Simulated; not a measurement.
# Te_O in SrO (Fm-3m), charge 0, part 2 of 2

How does the lattice of SrO (Fm-3m) respond to Te_O at charge 0, and which states lie at the filling edge? The model is a cell of 24 host atoms with 1 O taken out and 1 Te put in.

Plane-wave PAW DFT, r2SCAN; relaxation and single points of a defect supercell.

So far: Set-up; Relaxation, r2SCAN.

**3. Single point**

Level of this step: plane-wave PAW DFT, r2SCAN; single point of a neutral defect supercell on the structure relaxed with r2SCAN; PAW set soft_1.

The relaxed structure is kept and the sampling changed to a 2×2×2 shifted mesh. This run also reports how far each state near the gap is spread.

The sampling is now a 2×2×2 shifted mesh.

Input file q0.point/input.yaml:

```yaml
crystal:
  checkpoint: "../q0.relax.run"
  host: checkpoint
basis:
  ecutwfc: 500
  xc_grid: 2
hamiltonian:
  xc: r2scan
  pseudopotentials: { kind: paw, paw: { folder: soft_1 } }
kpoints:
  mp_grid: { grid: [2, 2, 2], shift: [0.5, 0.5, 0.5] }
scf:
  occupations: { method: fermi_dirac, width: 0.01 }
  max_iter: 100
output:
  forces: true
  eigenvalues: true
  charged_corrections:
    epsilon: 3.86
    static_epsilon: 21.43
    defect_position: [0.5, 0.5, 0.666667]
  eigenstates: { localisation: true }
  populations: true
  band_densities: [{ bands: [v1, v1] }, { bands: [c1, c1] }]
  write_density: true
  write_potential: true
  volumetric_format: npy
  elf: true
checkpoint:
  read: "../q0.relax.run"
  write: "../q0.point.run"
  compress: false
  write_wavefunctions: false
  write_every: 100000
```

Started as:

```
> dft run input.yaml --threads 8 --pin off --max-ram 15073MiB --backend cpu --events-out ev --progress --plain --runs-dir out
```

Numbers of over 12 decimals in the logs are rounded to 6 here.

Output:

```text
[...]
crystal.checkpoint: the structure is that of <dir>, a `relax` run, at its step 8: its result, under r2scan at a charge of 0 e; 24 atoms read, 0 with a starting moment; crystal.structure_sha256 for this input is
[...]
Crystal: 24 atoms, lattice volume = 412.229 Å³
Basis set: ecut = 500 eV, 10419 PW (Γ), exchange–correlation on 108×108×160 points (8 copies of the dense FFT grid, shifted against one another)
Bands: 125, of which v1, the nominal top of the filled ones, is band 101 counted from 1 (100 counted from 0)
Symmetry: 1 space group operations
[...]
k-points: 4 of 8 (time reversal used)
[...]
SCF iter   7: F=-55946.975857 eV  HF=-55946.975857 eV  |F-HF|=2.07e-9  |Δ(HF+E_count)|=  1.60e-10  Δρ=2.72e-6  dr2=2.13e-8  dr2_τ=3.09e-9  ethr=4.95e-11  ⟨swp⟩=15.8  Hψ=4536  notcnv=0
SCF 1 converged in 7 iterations: F = -55946.975857 eV  dr2 = 2.13e-8
[...]
SCF converged after 7 iterations
Free energy (F): -55946.975857 eV
[...]
Internal energy: -55946.975857 eV  (E = F + TS)
E sigma→0 (E₀):  -55946.975857 eV
Fermi energy:    10.547047 eV
[...]
--- Forces (eV/Å), atoms counted from 1 ---
  atom   1  Sr     0.02812382     0.02323569     0.06881280
  atom   2  O     -0.08852692    -0.08990851     0.04747002
  [... 2 atoms left out ...]
  atom   5  Sr    -0.01101937    -0.01044928    -0.00654106
  atom   6  O      0.00440768     0.00398125    -0.00019376
  [... 2 atoms left out ...]
  atom   9  Sr    -0.15285054    -0.00855726     0.02200258
  [... 1 atom left out ...]
  atom  11  Sr     0.00455561     0.15024804    -0.02068008
  atom  12  O      0.00070639     0.00041489    -0.00012296
  [... 2 atoms left out ...]
  atom  15  Sr    -0.00819567    -0.15291426     0.02053009
  [... 1 atom left out ...]
  atom  17  Sr     0.14660924     0.00362594    -0.02245307
  atom  18  O      0.00131672     0.00035045    -0.00066385
  [... 2 atoms left out ...]
  atom  21  Sr     0.00966148     0.01035722     0.00306265
  [... 2 atoms left out ...]
  atom  24  Te     0.00277795     0.00242007     0.00178469
  max |Σ_I F_I| component: 7.72e-3 eV/Å
--- Band table (eV) ---
[...]
[... further k-points left out ...]
--- Löwdin populations: 24 sites ---
  site symbol       q [e]
     0     Sr      8.3291
     1      O      7.3986
  [... 2 atoms left out ...]
     4     Sr      8.3402
     5      O      7.3724
  [... 2 atoms left out ...]
     8     Sr      8.3388
  [... 1 atom left out ...]
    10     Sr      8.3388
    11      O      7.3639
  [... 2 atoms left out ...]
    14     Sr      8.3388
  [... 1 atom left out ...]
    16     Sr      8.3388
    17      O      7.3639
  [... 2 atoms left out ...]
    20     Sr      8.3402
  [... 2 atoms left out ...]
    23     Te     17.2747
  spilling = 0.017697 (of n_electrons = 202.000000)
--- Band densities, each state counted as filled ---
  window                                       electrons  max residual (eV)  cut levels
  bands: [v1, v1]                               2.000000             2.7e-9           0
  bands: [c1, c1]                               2.000000             4.0e-4           0
```

Wall time 15 s (8 threads of Arm Neoverse V1, shared host); peak memory 1.6 GiB; 1.9 min of CPU time.

In the SCF lines HF is the Harris–Foulkes energy and dr2 the Hartree energy of the density residual, in eV; the loop may stop once dr2 is under the threshold and the program's other checks hold. Hψ counts applications of the Hamiltonian.

Under r2SCAN at a 2×2×2 shifted mesh the largest force component on this structure is 0.15 eV/Å, so it isn't at rest in these settings.

States next to the filling edge at the first k-point, on the run's own zero (eigenstates.tsv). The participation number counts the atoms that a state is spread over, of 24; bands count from 0.

| spin | band | energy (eV) | occupation | participation | largest share on | share |
| --- | --- | --- | --- | --- | --- | --- |
| both | 95 | 8.112 | 2.00 | 7.2 | O12 | 0.20 |
| both | 96 | 8.182 | 2.00 | 7.7 | O12 | 0.19 |
| both | 97 | 8.255 | 2.00 | 7.0 | O18 | 0.21 |
| both | 98 | 8.628 | 2.00 | 5.1 | Te24 | 0.42 |
| both | 99 | 8.762 | 2.00 | 4.1 | Te24 | 0.47 |
| both | 100 | 8.909 | 2.00 | 3.9 | Te24 | 0.45 |
| both | 101 | 12.178 | 0.00 | 20.8 | Sr11 | 0.07 |
| both | 102 | 12.923 | 0.00 | 21.5 | Sr5 | 0.07 |
| both | 103 | 12.936 | 0.00 | 19.7 | Sr9 | 0.07 |
| both | 104 | 13.375 | 0.00 | 20.8 | Sr1 | 0.07 |
| both | 105 | 13.436 | 0.00 | 21.0 | Sr5 | 0.07 |

Under r2SCAN at the first k-point of a 2×2×2 shifted mesh, the highest filled state is spread over 4 of 24 atoms, and the lowest empty one, 3.27 eV above it, is spread over 21 of 24 atoms.

Valence electrons by atom (Löwdin), nearest atoms first, with the excess over far atoms of the same element, which can also hold differences between inequivalent host sites (the log counts sites from 0):

| atom | distance from the centre (Å) | electrons | excess |
| --- | --- | --- | --- |
| Te24 | 0.01 | 17.275 | - |
| Sr11 | 2.85 | 8.339 | 0.010 |
| Sr9 | 2.85 | 8.339 | 0.010 |
| Sr17 | 2.86 | 8.339 | 0.010 |
| Sr15 | 2.86 | 8.339 | 0.010 |
| Sr5 | 2.86 | 8.340 | 0.011 |
| Sr21 | 2.86 | 8.340 | 0.011 |
| O6 | 3.64 | 7.372 | -0.008 |

Smooth density of the highest filled band in the ac plane at fractional y = 0.500, through the centre, with atoms of O and Te within 0.45 Å of it.

Ten steps, logarithmic in the rise over the least value, from '0' (0.00 Å⁻³) to '9' (0.21 Å⁻³), each cell a mean:
```
44100000145410000001
12100000013310000000
00000000000000000000
00011222222100000000
00123444444431001000
22124566456654212211
65324677546776423564
99633578789887633589
88742468878778753368
33432246775257653234
10111013565445543111
00000001233333332100
00000000001111110000
00000000110000000000
20000001244100000023
41000000255310000024
44200000245310000001
13210000123310000000
01110000001110000000
00000000000000000000
00000000000000000000
00000000121000000121
10000000244200000134
41000000245310000024
```
Columns run along a (7.3 Å), rows up along c (10.9 Å). Atoms in or near the plane, at fractional coordinates: O at (0.99, 0.00), O at (0.01, 0.33), O at (0.00, 0.67), O at (0.50, 0.00), O at (0.50, 0.33), Te at (0.50, 0.67).

Smooth density of the lowest empty band in the ac plane at fractional y = 0.500, through the centre, with atoms of O and Te within 0.45 Å of it.

Ten steps, logarithmic in the rise over the least value, from '0' (0.08 × 1e-2 Å⁻³) to '9' (1.46 × 1e-2 Å⁻³), each cell a mean:
```
77357886578732566424
11058998744433466642
43357999874235567765
65557899986556667776
66666788887666666655
45666666666666765433
64466654465567765445
98446776478557765479
87545677567646666458
43345676655434566644
54456676667777666665
66666666567899876666
66777665457899986545
35676654314789997402
21456531466478987424
76456653689756887458
78656776688644676547
14566787666314567653
32456788765545667765
55566777776667766666
56677666666788776544
35677653346678876531
44567653257667776665
87457764589855665578
```
Columns run along a (7.3 Å), rows up along c (10.9 Å). Atoms in or near the plane, at fractional coordinates: O at (0.99, 0.00), O at (0.01, 0.33), O at (0.00, 0.67), O at (0.50, 0.00), O at (0.50, 0.33), Te at (0.50, 0.67).

Electrostatic potential energy in the ac plane at fractional y = 0.500, through the centre, with atoms of O and Te within 0.45 Å of it. With pseudopotentials it is smooth inside the atoms' cores, unlike the true potential.

Ten even steps from '_' (-26 eV) to '@' (14 eV), each cell a mean:
```
__..%%@@@@@@@@@@%%--____**@@@@@@@@@@%%--
####@@@@@@@@@@@@@@@@##**%%@@@@@@@@@@@@@@
@@@@@@@@@@@@@@@@@@@@@@@@@@@@@@@@%%%%@@@@
@@@@@@@@@@@@@@@@@@@@@@@@@@@@@@@@@@@@@@@@
@@@@@@@@@@@@@@%%%%%%@@@@@@@@@@@@@@@@@@@@
@@@@@@@@@@@@%%++----**%%@@@@@@@@@@@@@@@@
++@@@@@@@@@@##::::==----##@@@@@@@@@@++::
__--@@@@@@@@%%==--@@@@++::%%@@@@@@@@==__
__..##@@@@@@@@##--++%%##..++@@@@@@@@%%--
##**%%@@@@@@@@@@##==::....++%%@@@@@@@@@@
@@@@@@@@@@@@@@@@@@%%##****%%@@@@@@@@@@@@
@@@@@@@@@@@@@@@@@@@@@@@@@@@@@@@@@@@@@@@@
@@@@@@%%@@@@@@@@@@@@@@@@@@@@@@@@@@@@@@@@
@@@@@@%%%%@@@@@@@@@@@@@@@@@@@@@@@@@@@@@@
++%%@@@@@@@@@@@@==::++%%@@@@@@@@@@@@**--
__::%%@@@@@@@@@@--____--@@@@@@@@@@@@++__
____++@@@@@@@@@@%%::__..##@@@@@@@@@@%%--
**++##@@@@@@%%@@@@@@##**%%@@@@%%%%@@@@@@
@@@@@@@@@@@@%%%%%%@@@@@@@@@@@@%%%%%%@@@@
@@@@@@@@@@@@%%%%%%@@@@@@@@@@@@@@@@@@@@@@
@@@@%%%%%%@@@@@@@@@@@@%%%%%%%%@@@@@@@@@@
@@@@@@%%%%@@@@@@@@@@@@@@@@%%%%@@@@@@@@@@
==%%@@@@%%@@@@@@++--==%%@@@@@@@@@@%%--..
__--@@@@@@@@@@@@==____::%%@@@@@@@@@@--__
```
Columns run along a (7.3 Å; values clipped at the 3rd and 97th percentile), rows up along c (10.9 Å). Atoms in or near the plane, at fractional coordinates: O at (0.99, 0.00), O at (0.01, 0.33), O at (0.00, 0.67), O at (0.50, 0.00), O at (0.50, 0.33), Te at (0.50, 0.67).

**4. A series in k-mesh**

Input file q0.s0/input.yaml:

```yaml
crystal:
  checkpoint: "../q0.relax.run"
  host: checkpoint
basis:
  ecutwfc: 500
  xc_grid: 2
hamiltonian:
  xc: r2scan
  pseudopotentials: { kind: paw, paw: { folder: soft_1 } }
kpoints:
  mp_grid: { grid: [1, 1, 1] }
scf:
  occupations: { method: fermi_dirac, width: 0.01 }
  max_iter: 100
output:
  forces: true
  eigenvalues: true
  charged_corrections:
    epsilon: 3.86
    static_epsilon: 21.43
    defect_position: [0.5, 0.5, 0.666667]
checkpoint:
  read: "../q0.relax.run"
  write: "../q0.s0.run"
  compress: false
  write_wavefunctions: false
  write_every: 100000
```

Single points on the same structure, on Arm Neoverse V1, shared host:

| setting | threads | energy less the last (eV) | largest force (eV/Å) | SCF cycles | time | peak memory (GiB) |
| --- | --- | --- | --- | --- | --- | --- |
| 1x1x1 Gamma | 8 | 0.8414 | 0.185 | 8 | 2.9 s | 0.71 |
| 1x1x1 quarter point | 8 | 0.1569 | 0.010 | 2 | 2.8 s | 0.82 |
| 1x1x1 zone corner | 8 | -0.3941 | 0.150 | 8 | 3.7 s | 0.85 |
| 2x2x2 Gamma | 8 | 0.0267 | 0.153 | 7 | 13 s | 2.6 |
| 3x3x3 Gamma | 8 | 0.0000 | 0.157 | 7 | 39 s | 2.8 |

**5. Outcome**

| Quantity | Value |
| --- | --- |
| charge | 0 |
| total moment | none, the run has no spin polarisation |
| energy gained in the first finished relaxation of this state as set up | 4.95 eV, from the randomly displaced start |
| largest displacement from the ideal sites | 0.29 Å |
| neighbours of Te24 | Sr 2.85, Sr 2.85, Sr 2.85, Sr 2.85, Sr 2.86, Sr 2.86 Å |
| move of Te24 off its site | 0.00 Å |
| highest filled state at the first k-point | spread over 4 of 24 atoms |
| lowest empty state at the first k-point | 3.27 eV above it, spread over 21 of 24 atoms |

In words: At charge 0 the cell relaxes by 4.95 eV from its start (a figure that depends in part on that start) in its first finished relaxation; after the last one (r2SCAN) atoms stand up to 0.29 Å from the ideal sites; at the first k-point the highest filled state is spread over 4 of 24 atoms and the lowest empty one lies 3.27 eV above it. The energy fell by 4.955 eV from the randomly displaced start; against the sites as typed, Sr5 ends farthest off, by 0.29 Å, once the mean shift is taken out. Keep in mind: the images are only 7.3 Å apart; r2SCAN makes the gap too small and tends to spread out bound carriers; spin–orbit coupling, which can matter with heavy atoms, is left out; force components of up to 0.15 eV/Å remain in a run at the final settings.

[Logs are printed without paths, hosts, clocks, repeated set-up lines and the standing remarks that a program may print on its own settings, such as how far it seeks lower states.]

[Hosts, paths, dates, database ids (printed as entryN), source tags and the programs' standing remarks are cut or masked in the printed files.]

[A defect's name tells the site on which it was built; relaxed atoms can leave that site.]

[For some hosts the program warned that the k-mesh of the response run may be too coarse for force constants and the static dielectric constant; such warnings are not shown here.]
